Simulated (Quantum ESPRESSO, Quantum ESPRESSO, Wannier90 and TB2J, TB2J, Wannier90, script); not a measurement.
**CoH: do exchange couplings predict the energies of magnetic orders?**

How well do couplings taken about one state of CoH predict the energy of another order?

Program: Quantum ESPRESSO, Wannier90 and TB2J. Level of theory: PBE, plane waves, collinear spins. Results are calculated unless marked as measured.

This is a report of a sequence of runs, with most program output left out.

## Step 1: The starting structure

It takes space group Fm-3m (No. 225, cubic). The conventional cell has a = 3.686 Å, b = 3.686 Å, c = 3.686 Å, α = 90.00°, β = 90.00°, γ = 90.00°. Nearest to Co lie 6 H at 1.84 Å. H has 6 Co at 1.84 Å nearest. Farther neighbours are not listed.

The cell is taken from the Materials Project. The cell comes from a database of computed structures and need not be a phase that has been made.

## Step 2: Collinear state

Isotropic couplings come from the two spin channels of a collinear state, so this run has no spin–orbit coupling. It also sets the energy scale for the windows.

Starting order: parallel moments.

scf.in reads:

```
&control
  calculation = 'scf', prefix = 'w', outdir = './tmp', pseudo_dir = './pseudo'
/
&system
  ibrav = 0, nat = 2, ntyp = 2
  ecutwfc = 82
  occupations = 'smearing', smearing = 'fd', degauss = 0.003675
  nbnd = 17
  nspin = 2
  starting_magnetization(1) = 0.176
/
&electrons
  conv_thr = 1e-09, mixing_beta = 0.4, mixing_mode = 'plain', electron_maxstep = 100
/
CELL_PARAMETERS angstrom
 0.00000000 1.84296171 1.84296171
 1.84296171 0.00000000 1.84296171
 1.84296171 1.84296171 0.00000000
ATOMIC_SPECIES
 Co 1.0 Co.upf
 H 1.0 H.upf
ATOMIC_POSITIONS crystal
 Co 0.00000000 0.00000000 0.00000000
 H 0.50000000 0.50000000 0.50000000
K_POINTS automatic
 10 10 10 0 0 0
```

Command:

```bash
> OMP_NUM_THREADS=1 mpirun -n 4 pw.x -nk 4 -in scf.in > scf.out
```

It took 8 s on 4 MPI ranks of Arm Neoverse V2, shared host; 32 s of CPU time.

This step gave:

- Fermi energy: 18.22 eV
- magnetization: 1.24 μB
- absolute magnetization: 1.38 μB

Spin moment in the sphere by atom:

| atom | spin moment in the sphere (μB) |
| --- | --- |
| Co1 | 1.24 |
| H2 | -0.02 |

The run ends ferromagnetic, in the typed pattern.

## Step 3: Non-self-consistent run

This interface needs every point of a uniform mesh, without symmetry, and many empty states for the outer window.

nscf.in reads:

```
&control
  calculation = 'nscf', prefix = 'w', outdir = './tmp', pseudo_dir = './pseudo', verbosity = 'low'
/
&system
  ibrav = 0, nat = 2, ntyp = 2
  ecutwfc = 82
  occupations = 'smearing', smearing = 'fd', degauss = 0.003675
  nbnd = 26
  nspin = 2
  starting_magnetization(1) = 0.176
  nosym = .true., noinv = .true.
/
&electrons
  conv_thr = 1e-09, mixing_beta = 0.4, mixing_mode = 'plain', electron_maxstep = 100, diago_full_acc = .true.
/
CELL_PARAMETERS angstrom
 0.00000000 1.84296171 1.84296171
 1.84296171 0.00000000 1.84296171
 1.84296171 1.84296171 0.00000000
ATOMIC_SPECIES
 Co 1.0 Co.upf
 H 1.0 H.upf
ATOMIC_POSITIONS crystal
 Co 0.00000000 0.00000000 0.00000000
 H 0.50000000 0.50000000 0.50000000
K_POINTS crystal
216
 0.0000000000 0.0000000000 0.0000000000 0.00462963
 0.0000000000 0.0000000000 0.1666666667 0.00462963
 0.0000000000 0.0000000000 0.3333333333 0.00462963
 ... (the rest of the uniform mesh)
```

Command:

```bash
> OMP_NUM_THREADS=1 mpirun -n 4 pw.x -nk 4 -in nscf.in > nscf.out
```

Elapsed: 27 s, on 4 MPI ranks; 1.8 min of CPU time.

## Step 4: The interface to Wannier90, spin up

Overlaps and projections are written for Wannier90; the same call with spin_component = 'down' serves the other channel.

pw2wan.in reads:

```
&inputpp
  outdir = './tmp', prefix = 'w', seedname = 'w_up'
  write_mmn = .true., write_amn = .true., spin_component = 'up'
/
```

Command:

```bash
> OMP_NUM_THREADS=1 mpirun -n 4 pw2wannier90.x -in pw2wan.in > pw2wannier90_up.out
```

The job ended after 8.3 s (4 MPI ranks).

## Step 5: Wannier90, spin up

The subspace is chosen for smoothness across the zone with the frozen states kept; with no localisation steps the functions are the projections of the trial orbitals on that subspace.

w_up.win reads:

```
num_wann = 10
num_bands = 22
exclude_bands = 1-4
dis_win_max = 70.8
dis_froz_max = 21.22
dis_num_iter = 200
dis_conv_tol = 1e-7
dis_mix_ratio = 0.8
num_iter = 0
conv_tol = 1e-6
conv_window = 4
num_print_cycles = 50
guiding_centres = true
write_hr = true
write_xyz = true
begin projections
f=0.000000,0.000000,0.000000:s;p;d
f=0.500000,0.500000,0.500000:s
end projections
begin unit_cell_cart
ang
 0.00000000 1.84296171 1.84296171
 1.84296171 0.00000000 1.84296171
 1.84296171 1.84296171 0.00000000
end unit_cell_cart
begin atoms_frac
Co 0.00000000 0.00000000 0.00000000
H 0.50000000 0.50000000 0.50000000
end atoms_frac
mp_grid = 6 6 6
begin kpoints
 0.0000000000 0.0000000000 0.0000000000
 0.0000000000 0.0000000000 0.1666666667
 0.0000000000 0.0000000000 0.3333333333
 ... (the rest of the uniform mesh)
end kpoints
```

Command:

```bash
> OMP_NUM_THREADS=1 mpirun -n 4 wannier90.x w_up > wannier90_up.out
```

Read from the output:

```yaml
gauge_invariant_spread: 4.882 Å²
diagonal_spread: 0 Å²
off_diagonal_spread: 3.853 Å²
total_spread: 8.735 Å²
```

Interpolated by postw90 (geninterp) along a path through the zone, the model misses the run's bands near the Fermi energy by 24 meV r.m.s. (131 meV at most).

## Step 6: Wannier90, spin down

w_dn.win is the same file as w_up.win; the overlaps are those of the other spin channel.

Command:

```bash
> OMP_NUM_THREADS=1 mpirun -n 4 wannier90.x w_dn > wannier90_dn.out
```

This step gave:

```
gauge-invariant spread : 4.977 Å²
diagonal spread        : 0 Å²
off-diagonal spread    : 3.952 Å²
total spread           : 8.929 Å²
```

Interpolated by postw90 (geninterp) along a path through the zone, the model misses the run's bands near the Fermi energy by 8.4 meV r.m.s. (62 meV at most).

## Step 7: Couplings by TB2J, mesh 11×11×11

TB2J builds Green's functions from the two spin models and rotates the on-site exchange splitting of each magnetic atom.

Command:

```bash
> OMP_NUM_THREADS=1 wann2J.py --posfile POSCAR --efermi 18.2203 --kmesh 11 11 11 --elements Co --prefix_up w_up --prefix_down w_dn --emin -13.8 --nz 60 --rcut 8 --np 1 --output_path TB2J_results > tb2j.out
```

The first shells (meV; mean, least and largest); the sums below use all pairs:

| pair | distance (Å) | pairs | mean | least | largest |
| --- | --- | --- | --- | --- | --- |
| Co-Co | 2.606 | 12 | 7.90 | 7.87 | 7.93 |
| Co-Co | 3.686 | 6 | -0.747 | -0.747 | -0.747 |
| Co-Co | 4.514 | 24 | 0.371 | 0.363 | 0.375 |
| Co-Co | 5.213 | 12 | -0.271 | -0.285 | -0.256 |
| Co-Co | 5.828 | 24 | -0.144 | -0.146 | -0.142 |
| Co-Co | 6.384 | 8 | -0.101 | -0.102 | -0.1 |
| Co-Co | 6.896 | 48 | 0.212 | 0.205 | 0.219 |
| Co-Co | 7.372 | 6 | -0.0516 | -0.0516 | -0.0516 |

## Step 8: Order with parallel moments +

Each order is converged on its own, with no rigid moments, to test what the couplings predict.

order.in reads:

```
&control
  calculation = 'scf', prefix = 'w', outdir = './tmp', pseudo_dir = './pseudo'
/
&system
  ibrav = 0, nat = 2, ntyp = 2
  ecutwfc = 82
  occupations = 'smearing', smearing = 'fd', degauss = 0.003675
  nspin = 2
  starting_magnetization(1) = 0.176
/
&electrons
  conv_thr = 1e-07, mixing_beta = 0.25, mixing_mode = 'local-TF', electron_maxstep = 100
/
CELL_PARAMETERS angstrom
 0.00000000 1.84296171 1.84296171
 1.84296171 0.00000000 1.84296171
 1.84296171 1.84296171 0.00000000
ATOMIC_SPECIES
 Co 1.0 Co.upf
 H 1.0 H.upf
ATOMIC_POSITIONS crystal
 Co 0.00000000 0.00000000 0.00000000
 H 0.50000000 0.50000000 0.50000000
K_POINTS automatic
 14 14 14 0 0 0
```

Command:

```bash
> OMP_NUM_THREADS=1 mpirun -n 4 pw.x -nk 4 -in order.in > order.out
```

Run time: 12 s. Hardware: 4 MPI ranks; 46 s of CPU time.

The typed signs were kept, and the largest moment is 1.22 μB.

## Step 9: Order antiferro q=(0,0,1/2) +−

The next order is run with the same settings on a mesh of roughly like spacing.

order.in reads:

```
&control
  calculation = 'scf', prefix = 'w', outdir = './tmp', pseudo_dir = './pseudo'
/
&system
  ibrav = 0, nat = 4, ntyp = 3
  ecutwfc = 82
  occupations = 'smearing', smearing = 'fd', degauss = 0.003675
  nspin = 2
  starting_magnetization(1) = 0.176
  starting_magnetization(2) = -0.176
/
&electrons
  conv_thr = 1e-07, mixing_beta = 0.25, mixing_mode = 'local-TF', electron_maxstep = 100
/
CELL_PARAMETERS angstrom
 0.00000000 1.84296171 1.84296171
 1.84296171 0.00000000 1.84296171
 3.68592342 3.68592342 0.00000000
ATOMIC_SPECIES
 Co1 1.0 Co.upf
 Co2 1.0 Co.upf
 H 1.0 H.upf
ATOMIC_POSITIONS crystal
 Co1 0.00000000 0.00000000 0.00000000
 Co2 0.00000000 0.00000000 0.50000000
 H 0.50000000 0.50000000 0.25000000
 H 0.50000000 0.50000000 0.75000000
K_POINTS automatic
 14 14 7 0 0 0
```

Elapsed: 78 s, on 4 MPI ranks.

The typed signs were kept, and the largest moment is 0.82 μB.

## Step 10: Order antiferro q=(0,1/2,1/2) +−

This run holds the same structure in another cell (b 2.606 → 5.213 Å, c 5.213 → 4.514 Å, α 60.0 → 30.0°, β 60.0 → 54.7°).

Changes to order.in since step 9:

```diff
@@ -16,4 +16,4 @@
  0.00000000 1.84296171 1.84296171
- 1.84296171 0.00000000 1.84296171
- 3.68592342 3.68592342 0.00000000
+ 3.68592342 0.00000000 3.68592342
+ 3.68592342 1.84296171 1.84296171
 ATOMIC_SPECIES
@@ -24,6 +24,6 @@
  Co1 0.00000000 0.00000000 0.00000000
- Co2 0.00000000 0.00000000 0.50000000
- H 0.50000000 0.50000000 0.25000000
- H 0.50000000 0.50000000 0.75000000
+ Co2 0.00000000 0.50000000 0.00000000
+ H 0.50000000 0.00000000 0.50000000
+ H 0.50000000 0.50000000 0.50000000
 K_POINTS automatic
- 14 14 7 0 0 0
+ 14 14 14 0 0 0
```

It took 3.7 min on 4 MPI ranks.

The typed signs were kept, and the largest moment is 0.33 μB.

## Step 11: The test

With E = −Σ J e·e over ordered pairs, the couplings give each order's energy by summing J times the product of the signs. Wavevectors q are fractions of the reciprocal vectors of the primitive cell. Both columns are counted from the first order, in meV a magnetic atom.

| order | largest moment (μB) | self-consistent | from the couplings |
| --- | --- | --- | --- |
| ferro + | 1.22 | 0.0 | 0.0 |
| antiferro q=(0,0,1/2) +− | 0.82 | 122.2 | 96.9 |
| antiferro q=(0,1/2,1/2) +− | 0.33 | 150.3 | 143.1 |

## Step 12: What came out

| Quantity | Value |
| --- | --- |
| energy of antiferro q=(0,0,1/2) +− above the first order | 122.2 meV self-consistent, 96.9 meV from the couplings |
| energy of antiferro q=(0,1/2,1/2) +− above the first order | 150.3 meV self-consistent, 143.1 meV from the couplings |

**Reading.** For antiferro q=(0,0,1/2) +− the couplings predict 96.9 meV and the self-consistent runs give 122.2 meV, a ratio of 0.79. The moment changes from 1.22 to 0.82 μB, so the two orders aren't linked by a rigid rotation alone. For antiferro q=(0,1/2,1/2) +− the couplings predict 143.1 meV and the self-consistent runs give 150.3 meV, a ratio of 0.95. The moment changes from 1.22 to 0.33 μB, so the two orders aren't linked by a rigid rotation alone. Of the orders run, ferro + lies lowest. The couplings were taken on one mesh alone. The couplings reach to 7.8 Å, describe small rotations about one state, and rest on the on-site splitting alone; TB2J also has known faults with misplaced Wannier centres. Other orders than these were not tried. The cell comes from a database of computed structures and need not be a phase that has been made.

[Logs and program files are shortened in this print: banners, set-up blocks, solver, clock and traceback lines can be left out without a mark of their own.]

[Logs are printed without paths, hosts, clocks, repeated set-up lines and the standing remarks that a program may print on its own settings, such as how far it seeks lower states.]

[Hosts, paths, dates, database ids (printed as entryN), source tags and the programs' standing remarks are cut or masked in the printed files.]

[Where a cell is said to come from a database of computed structures, the database is the Materials Project.]

[Lattice constants of own cells that a recipe calls measured were typed without a cited source.]

[This study's Quantum ESPRESSO runs used version 7.5.]
